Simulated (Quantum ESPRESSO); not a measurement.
## Angle-resolved view of monolayer H-MoSe2, strain -3 %

Aim: the bands that angle-resolved photoemission would see on monolayer H-MoSe2, strain -3 %, and the vacuum level.

Main program and level: Quantum ESPRESSO 7.5; DFT, PBEsol, plane waves, ultrasoft GBRV pseudopotentials, scalar-relativistic.

Report form: the programs' logs are mostly left out.

## (1) The starting structure

The cell holds 3 atoms: 2 Se and 1 Mo. Its edges and angles: a = 3.193 Å, b = 3.193 Å, c = 18.226 Å, α = 90.0°, β = 90.0°, γ = 120.0°. It derives from MoSe2. How the cell was made: sheets cut from a layered crystal; 1 sheet; biaxial strain (%): -3. Regions: L1, 1 atom (1 Se); L2, 1 atom (1 Mo); L3, 1 atom (1 Se). Vacuum lies along c.

## (2) Relaxing the atoms

The cut or typed positions aren't at rest, and spectra shift with geometry, so the relaxation comes first. A dispersion term is on.

Input file relax.in:

```
&control
  calculation = 'relax'
  prefix = 'pes'
  outdir = './tmp'
  pseudo_dir = './pp'
  tprnfor = .true.
  nstep = 45
  forc_conv_thr = 0.00117
/
&system
  ibrav = 0
  nat = 3
  ntyp = 2
  ecutwfc = 40.0
  ecutrho = 200.0
  occupations = 'smearing'
  nbnd = 21
  smearing = 'fd'
  degauss = 0.00147
  vdw_corr = 'dft-d3'
  dftd3_version = 4
/
&electrons
  conv_thr = 1.8e-08
  mixing_beta = 0.3
  electron_maxstep = 120
  mixing_mode = 'local-TF'
/
&ions
/
ATOMIC_SPECIES
Se 78.9710 se_pbesol_v1.uspp.F.UPF
Mo 95.9500 mo_pbesol_v1.uspp.F.UPF
CELL_PARAMETERS angstrom
 3.193241836 0.000000000 0.000000000
 -1.596620918 2.765428550 0.000000000
 0.000000000 0.000000000 18.225535999
ATOMIC_POSITIONS crystal
Se 0.000000000 0.000000000 0.588489469
Mo 0.333333333 0.666666667 0.499822666
Se 0.000000000 0.000000000 0.411510531
K_POINTS automatic
6 6 1 0 0 0
```

Run with:

```
$ OMP_NUM_THREADS=1 mpirun -n 4 pw.x -nk 4 -in relax.in > relax.out
```

The job ended after 41 s (4 MPI ranks of Arm Neoverse V1, shared host).

Relaxation path:

```
step  energy less that of the first step (eV)  largest force (eV/Å)
   1                                   0.0000                1.4742
   2                                  -0.0653                0.8248
   3                                  -0.0987                0.1973
   4                                  -0.1008                0.0115
   5                                  -0.1009                0.0002
```

The atoms that moved most (Å):

```
atom     dx     dy      dz  length
 Se3  0.000  0.000  -0.074   0.074
 Se1  0.000  0.000   0.072   0.072
```

The relaxed structure:

```
CELL_PARAMETERS angstrom
3.19324 0.00000 0.00000
-1.59662 2.76543 0.00000
0.00000 0.00000 18.22554
ATOMIC_POSITIONS crystal
Se 0.00000 0.00000 0.59246
Mo 0.33333 0.66667 0.49994
Se 0.00000 0.00000 0.40743
```

A gap read on the k-mesh alone can miss the band edges.

This step gave:

```yaml
free_energy: -3077.1156 eV
fermi_energy: 1.316 eV
gap_on_the_k_mesh: 1.514 eV
```

The relaxation ends 34 meV an atom lower, with a largest force of 2.3e-4 eV/Å.

## (3) Self-consistent run

The self-consistent run comes first.

Input file scf.in:

```
&control
  calculation = 'scf'
  prefix = 'pes'
  outdir = './tmp'
  pseudo_dir = './pp'
  tprnfor = .true.
/
&system
  ibrav = 0
  nat = 3
  ntyp = 2
  ecutwfc = 40.0
  ecutrho = 200.0
  occupations = 'smearing'
  nbnd = 21
  smearing = 'fd'
  degauss = 0.00147
/
&electrons
  conv_thr = 1.8e-08
  mixing_beta = 0.3
  electron_maxstep = 120
  mixing_mode = 'local-TF'
/
ATOMIC_SPECIES
Se 78.9710 se_pbesol_v1.uspp.F.UPF
Mo 95.9500 mo_pbesol_v1.uspp.F.UPF
CELL_PARAMETERS angstrom
 3.193242070 0.000000000 0.000000000
 -1.596621040 2.765427470 0.000000000
 0.000000000 0.000000000 18.225537710
ATOMIC_POSITIONS crystal
Se 0.000000000 0.000000000 0.592455230
Mo 0.333333330 0.666666670 0.499940820
Se 0.000000000 0.000000000 0.407426610
K_POINTS automatic
12 12 1 0 0 0
```

Run with:

```
$ OMP_NUM_THREADS=1 mpirun -n 4 pw.x -nk 4 -in scf.in > scf.out
```

The job ended after 19 s (4 MPI ranks).

This step gave:

```yaml
free_energy: -3076.2422 eV
gap_on_the_k_mesh: 1.515 eV
```

## (4) Planar potential and vacuum level

pp.x writes the bare plus Hartree potential and average.x takes its planar mean, whose flat part in the vacuum is the vacuum level.

Input file pp.in:

```
&inputpp
  prefix = 'pes'
  outdir = './tmp'
  filplot = 'v.dat'
  plot_num = 11
/
```

Input file average.in:

```
1
v.dat
1.0
400
3
3.779
```

Run with:

```
$ OMP_NUM_THREADS=1 pp.x -in pp.in > pp.out
$ OMP_NUM_THREADS=1 average.x < average.in > average.out
```

Wall time 1.9 s (1 MPI rank).

This step gave:

```yaml
ionisation_potential_upper_face: 5.271 eV
upper_vacuum_level_less_the_lowest_empty_level_kohn_sham_affinity: 3.756 eV
ionisation_potential_lower_face: 5.271 eV
```

From the valence-band maximum. The planar mean, electrostatic potential by z:

```
z (Å)  planar mean, electrostatic potential (eV)
  0.0                                       5.27
  0.5                                       5.27
  1.0                                       5.27
  1.5                                       5.27
  2.0                                       5.27
  2.5                                       5.27
  3.0                                       5.27
  3.5                                       5.27
  4.0                                       5.27
  4.5                                       5.26
  5.0                                       5.23
  5.5                                       5.09
  6.0                                       4.48
  6.5                                       1.68
  7.0                                      -9.44
  7.5                                      -17.4
  8.0                                      -7.46
  8.5                                      -9.44
  9.0                                      -25.6
  9.5                                      -17.3
 10.0                                      -5.12
 10.5                                      -13.9
 11.0                                      -15.3
 11.5                                      -1.74
 12.0                                       3.71
 12.5                                       4.93
 13.0                                       5.19
 13.5                                       5.25
 14.0                                       5.27
 14.5                                       5.27
 15.0                                       5.27
 15.5                                       5.27
 16.0                                       5.27
 16.5                                       5.27
 17.0                                       5.27
 17.5                                       5.27
 18.0                                       5.27
```

## (5) Bands by layer

The bands are solved at chosen points on the fixed potential, and their plane-wave coefficients give each state's share by layer.

Input file bands.in:

```
&control
  calculation = 'bands'
  prefix = 'pes'
  outdir = './tmp'
  pseudo_dir = './pp'
  verbosity = 'high'
/
&system
  ibrav = 0
  nat = 3
  ntyp = 2
  ecutwfc = 40.0
  ecutrho = 200.0
  occupations = 'smearing'
  nbnd = 21
  smearing = 'fd'
  degauss = 0.00147
/
&electrons
  conv_thr = 1.8e-08
  mixing_beta = 0.3
  electron_maxstep = 120
  mixing_mode = 'local-TF'
  diago_full_acc = .true.
/
ATOMIC_SPECIES
Se 78.9710 se_pbesol_v1.uspp.F.UPF
Mo 95.9500 mo_pbesol_v1.uspp.F.UPF
CELL_PARAMETERS angstrom
 3.193242070 0.000000000 0.000000000
 -1.596621040 2.765427470 0.000000000
 0.000000000 0.000000000 18.225537710
ATOMIC_POSITIONS crystal
Se 0.000000000 0.000000000 0.592455230
Mo 0.333333330 0.666666670 0.499940820
Se 0.000000000 0.000000000 0.407426610
K_POINTS crystal
48
 0.33333333 0.33333333 0.00000000 1
 0.31666667 0.31666667 0.00000000 1
 0.30000000 0.30000000 0.00000000 1
 0.28333333 0.28333333 0.00000000 1
 0.26666667 0.26666667 0.00000000 1
 0.25000000 0.25000000 0.00000000 1
 ! [... 40 more points ...]
 0.36666667 0.26666667 0.00000000 1
 0.35000000 0.30000000 0.00000000 1
```

Run with:

```
$ OMP_NUM_THREADS=1 mpirun -n 4 pw.x -nk 4 -in bands.in > bands.out
```

Wall time 35 s (4 MPI ranks); 2.3 min of CPU time.

A(k,E), total over k along the path and E. Zero: valence-band maximum.

Ten even steps from '_' (0.05 eV⁻¹) to '@' (4.07 eV⁻¹), each cell a mean:
```
____..::::::::::....::--==--::......::::----------::::..____
....________....::----==++==------::......::----====..__....
::--::......____..--**@@@@@@##==::....::::........::==----::
::--==++++++====++++++::..::++++++++==::..::--------------::
------::::::--====--..________::--::--==++++==--------------
::......::------..______________..::::::..____________....::
__________....______________________________________________
____________________________________________________________
::::..________________________________________........::::::
__..::::::::::::----------------::......::--------::::....__
________..--==++++==++**##****++++++++==--------::..________
______::--::----==++--::::::--++****==--::....__..::..______
..::::::..--....----==######++--::--====------::--====::::..
::::....::....::::==++--::--++==......::--------::::----::::
----====::::----++--..______..::++::______......::----====--
==++**++++++++==..______________..====..............::--====
----....::==::..__________________..--++--::::::::::::::----
--....::--::::..__________________..::::--::....________..--
--==++==--::..::::..__________..::::::::::::--::::------==--
::::....__________..::::::::::::________..::::....::----::::
____________________________________________::::::....______
____________________________________________________________
```
Columns: k along the path (Å⁻¹) from 0 to 3.10; rows upwards: E (eV) from -6.90 to 4.41.

A(k,E), top over k along the path and E. Zero: valence-band maximum.

Ten even steps from '0' (0.01 eV⁻¹) to '9' (1.37 eV⁻¹), each cell a mean:
```
000122221112221111222222211000
000000012324543322111222331000
111000001369997421121100012111
122222234552124544311111111221
111111223310000232222210001111
000112221000000012210000000000
000000000000000000000000000000
000000000000000000000000000000
000000000000000000000000100000
000111112222222210012233211000
000012343333334443322211200000
000232222221111234421100120000
122212112123332112233322234211
211121121232123210012222212222
433321223200000131000011122444
345444431000000013311000011333
321123200000000000242211111123
311221110000000000112210000013
344321111100000011122233333343
111100000111111100001211123321
000000000000000000000022211000
000000000000000000000000000000
```
Columns: k along the path (Å⁻¹) from 0 to 3.10; rows upwards: E (eV) from -6.90 to 4.41.

A(k,E), middle over k along the path and E. Zero: valence-band maximum.

Ten even steps from '0' (0.01 eV⁻¹) to '9' (1.23 eV⁻¹), each cell a mean:
```
001111110000000000111112111100
210000011111211111001122221112
444311001234444211121111125544
224776443331002334422356665422
344323333200000132357877655443
321233331000000012221111111123
000001100000000000000000000000
100000000000000000000000000001
542100000000000000000000012345
123443222222222211111112222211
000112333234544334654332200000
000001234432323554222100010000
000001112369996322211111111000
100010011352224410011111101101
111111114200000241000001111111
223332331000000013211111111222
110012110000000000222233322111
000011210000000001111000000000
011111123210000132221000000110
000000000233333210001100001000
000000000000100000000000000000
000000000000000000000000000000
```
Columns: k along the path (Å⁻¹) from 0 to 3.10; rows upwards: E (eV) from -6.90 to 4.41.

Peaks of A(k,E) at the labelled points: for each region the eleven nearest the zero at most, each over 6 % of that point's highest, and the highest may be left out; weight and spread sum the levels within three half widths or 0.3 eV, so near peaks share levels. Peaks of the spectral function, the first 40 of 70 rows:

```
point  weight on  E (eV)  A (1/eV)  weight near the peak  rms spread of levels (eV)
    K      total   -5.42     1.868                     2                      0.276
    K      total   -4.88     2.009                     3                      0.466
    K      total   -4.28     1.967                     2                      0.294
    K      total   -3.34     2.678                     2                      0.105
    K      total   -2.34     1.773                     1                          0
    K      total       0      1.66                     1                          0
    K      total    1.84     1.825                     2                      0.291
    K      total    2.42     1.862                     2                      0.291
    K      total    3.36     1.728                     1                          0
    K        top   -5.42     0.522                 0.611                      0.275
    K        top   -4.88     0.662                 0.921                      0.453
    K        top   -4.28     0.611                  0.65                      0.294
    K        top   -3.26     0.911                 0.658                      0.101
    K        top   -2.34      0.51                 0.285                          0
    K        top       0     0.202                 0.117                          0
    K        top    1.88     0.166                 0.347                      0.228
    K        top    2.42     0.477                 0.347                      0.228
    K        top    3.36     0.289                 0.163                          0
    K     middle   -5.42     0.179                 0.145                      0.259
    K     middle   -4.86     0.128                 0.271                      0.516
    K     middle   -4.28     0.247                 0.174                      0.261
    K     middle   -3.44     0.525                 0.321                      0.043
    K     middle   -2.34     0.228                 0.124                          0
    K     middle       0      0.97                 0.598                          0
    K     middle    1.84     0.844                 0.696                      0.265
    K     middle     2.4     0.452                 0.696                      0.265
    K     middle    3.36     0.794                 0.475                          0
    Γ      total   -5.78     1.615                     1                          0
    Γ      total   -2.06     4.195                     3                      0.093
    Γ      total   -0.94     3.796                     3                      0.154
    Γ      total    3.34     4.935                     4                      0.114
    Γ      total    4.32     2.203                     2                      0.221
    Γ        top   -5.78     0.332                 0.205                          0
    Γ        top   -2.18     0.729                 0.535                      0.097
    Γ        top   -0.94     0.669                 0.557                      0.159
    Γ        top    3.38     1.702                 1.378                      0.114
    Γ        top    4.34     0.505                 0.511                      0.215
    Γ     middle   -5.78     0.588                 0.366                          0
    Γ     middle   -2.02     1.712                 1.078                      0.039
    Γ     middle   -0.94     0.819                  0.64                      0.156
```

States with weight above 0.08 nearest the zero at K of the zone, within the window kept, -6.1 to 4.4 eV (levels that the program groups as degenerate share a row):

```
E (eV)  weight, total  weight, top  weight, middle
 -5.43           1.00         0.27            0.10
 -4.88           1.00         0.34            0.05
 -4.29           1.00         0.31            0.13
 -3.45           1.00         0.24            0.31
 -3.24           1.00         0.41            0.01
 -2.34           1.00         0.28            0.12
  0.00           1.00         0.12            0.60
  1.84           1.00         0.07            0.49
  2.42           1.00         0.28            0.20
  3.35           1.00         0.16            0.47
```

States with weight above 0.08 nearest the zero at Γ of the zone, within the window kept, -6.1 to 4.4 eV (levels that the program groups as degenerate share a row):

```
E (eV)  weight, total  weight, top  weight, middle
 -5.78           1.00         0.20            0.37
 -2.23           1.00         0.33            0.04
 -2.03           2.00         0.21            1.03
 -0.96           2.00         0.34            0.41
 -0.63           1.00         0.22            0.23
  3.21           2.00         0.65            0.21
  3.44           2.00         0.73            0.35
  4.32           1.00         0.20            0.01
```

States with weight above 0.08 nearest the zero at M of the zone, within the window kept, -6.1 to 4.4 eV (levels that the program groups as degenerate share a row):

```
E (eV)  weight, total  weight, top  weight, middle
 -5.22           1.00         0.36            0.04
 -4.03           1.00         0.21            0.36
 -2.76           1.00         0.22            0.15
 -2.17           1.00         0.32            0.10
 -0.82           1.00         0.18            0.33
 -0.40           1.00         0.36            0.07
  2.27           1.00         0.05            0.74
  2.55           1.00         0.14            0.41
  3.67           1.00         0.23            0.16
  4.29           1.00         0.32            0.17
```

## (6) Summary of results

```yaml
ionisation_potential: 5.27 eV
electron_affinity_kohn_sham: 3.76 eV
```

What this shows: The valence top of monolayer H-MoSe2, strain -3 % lies 5.27 eV below the vacuum and the lowest empty level 3.76 eV. The gap on the path is indirect, from K to a point between K and Γ. The strain counts from the parent's lattice, not from this functional's own. The affinity uses the Kohn–Sham gap, which is too small, so the true affinity is lower and the true ionisation potential usually higher.

[Logs are printed without paths, hosts, clocks, repeated set-up lines and the standing remarks that a program may print on its own settings, such as how far it seeks lower states.]

[Hosts, paths, dates, database ids (printed as entryN), source tags and the programs' standing remarks are cut or masked in the printed files.]

[Maps of the electrostatic potential energy from the unnamed code leave out the sawtooth potential of an applied field or a dipole correction, so their vacuum need not be flat; work functions include it.]
